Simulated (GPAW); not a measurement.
An input for GPAW 26.7.0 (SnO2 (Cassiterite)):

```python
import json
import numpy as np
from gpaw.mpi import world
from gpaw import GPAW
from gpaw.spinorbit import soc_eigenstates

path = [[0.000000, 0.000000, 0.000000],
    [0.000000, 0.062500, 0.000000],
    [0.000000, 0.125000, 0.000000],
    [0.000000, 0.187500, 0.000000],
    [0.000000, 0.250000, 0.000000],
    [0.000000, 0.312500, 0.000000],
    [0.000000, 0.375000, 0.000000],
    [0.000000, 0.437500, 0.000000],
    [0.000000, 0.500000, 0.000000],
    [0.062500, 0.500000, 0.000000],
    [0.125000, 0.500000, 0.000000],
    [0.187500, 0.500000, 0.000000],
    [0.250000, 0.500000, 0.000000],
    [0.312500, 0.500000, 0.000000],
    [0.375000, 0.500000, 0.000000],
    [0.437500, 0.500000, 0.000000],
    [0.500000, 0.500000, 0.000000],
    [0.437500, 0.437500, 0.000000],
    [0.375000, 0.375000, 0.000000],
    [0.312500, 0.312500, 0.000000],
    [0.250000, 0.250000, 0.000000],
    [0.187500, 0.187500, 0.000000],
    [0.125000, 0.125000, 0.000000],
    [0.062500, 0.062500, 0.000000],
    [0.000000, 0.000000, 0.000000],
    [0.000000, 0.000000, 0.062500],
    [0.000000, 0.000000, 0.125000],
    [0.000000, 0.000000, 0.187500],
    [0.000000, 0.000000, 0.250000],
    [0.000000, 0.000000, 0.312500],
    [0.000000, 0.000000, 0.375000],
    [0.000000, 0.000000, 0.437500],
    [0.000000, 0.000000, 0.500000],
    [0.000000, 0.062500, 0.500000],
    [0.000000, 0.125000, 0.500000],
    [0.000000, 0.187500, 0.500000],
    [0.000000, 0.250000, 0.500000],
    [0.000000, 0.312500, 0.500000],
    [0.000000, 0.375000, 0.500000],
    [0.000000, 0.437500, 0.500000],
    [0.000000, 0.500000, 0.500000],
    [0.062500, 0.500000, 0.500000],
    [0.125000, 0.500000, 0.500000],
    [0.187500, 0.500000, 0.500000],
    [0.250000, 0.500000, 0.500000],
    [0.312500, 0.500000, 0.500000],
    [0.375000, 0.500000, 0.500000],
    [0.437500, 0.500000, 0.500000],
    [0.500000, 0.500000, 0.500000],
    [0.437500, 0.437500, 0.500000],
    [0.375000, 0.375000, 0.500000],
    [0.312500, 0.312500, 0.500000],
    [0.250000, 0.250000, 0.500000],
    [0.187500, 0.187500, 0.500000],
    [0.125000, 0.125000, 0.500000],
    [0.062500, 0.062500, 0.500000],
    [0.000000, 0.000000, 0.500000],
    [0.000000, 0.500000, 0.000000],
    [0.000000, 0.500000, 0.062500],
    [0.000000, 0.500000, 0.125000],
    [0.000000, 0.500000, 0.187500],
    [0.000000, 0.500000, 0.250000],
    [0.000000, 0.500000, 0.312500],
    [0.000000, 0.500000, 0.375000],
    [0.000000, 0.500000, 0.437500],
    [0.000000, 0.500000, 0.500000],
    [0.500000, 0.500000, 0.000000],
    [0.500000, 0.500000, 0.062500],
    [0.500000, 0.500000, 0.125000],
    [0.500000, 0.500000, 0.187500],
    [0.500000, 0.500000, 0.250000],
    [0.500000, 0.500000, 0.312500],
    [0.500000, 0.500000, 0.375000],
    [0.500000, 0.500000, 0.437500],
    [0.500000, 0.500000, 0.500000]]
calc = GPAW('gs.gpw').fixed_density(kpts=path,
    symmetry='off',
    nbands=36,
    convergence={'bands': 32},
    txt='bands.txt')
res = {}
kpts = calc.get_ibz_k_points()
res['kpts'] = kpts
res['eigenvalues'] = [calc.get_eigenvalues(kpt=k) for k in range(len(kpts))]
res['n_electrons'] = calc.get_number_of_electrons()
res['soc'] = soc_eigenstates(calc).eigenvalues()

if world.rank == 0:
    with open('result.json', 'w') as f:
        json.dump(res, f, default=lambda x: x.tolist())
```

```sh
mpirun -n 4 gpaw python run.py
```

Question: Estimate wall time and host memory on 4 MPI ranks of AMD EPYC 9R14 (Zen 4), shared host.

It took 22 s; on shared hardware allow 11 s to 45 s. Peak host memory was 0.94 GiB.

[Paths, hosts, dates, memory and timing lines, banners, echoed tables and standing remarks are left out of the program output.]

[Logs are printed without paths, hosts, clocks, repeated set-up lines and the standing remarks that a program may print on its own settings, such as how far it seeks lower states.]

[Runs of the session that timed out or met a known fault of the program may be left out.]

[Hosts, paths, dates, database ids (printed as entryN), source tags and the programs' standing remarks are cut or masked in the printed files.]
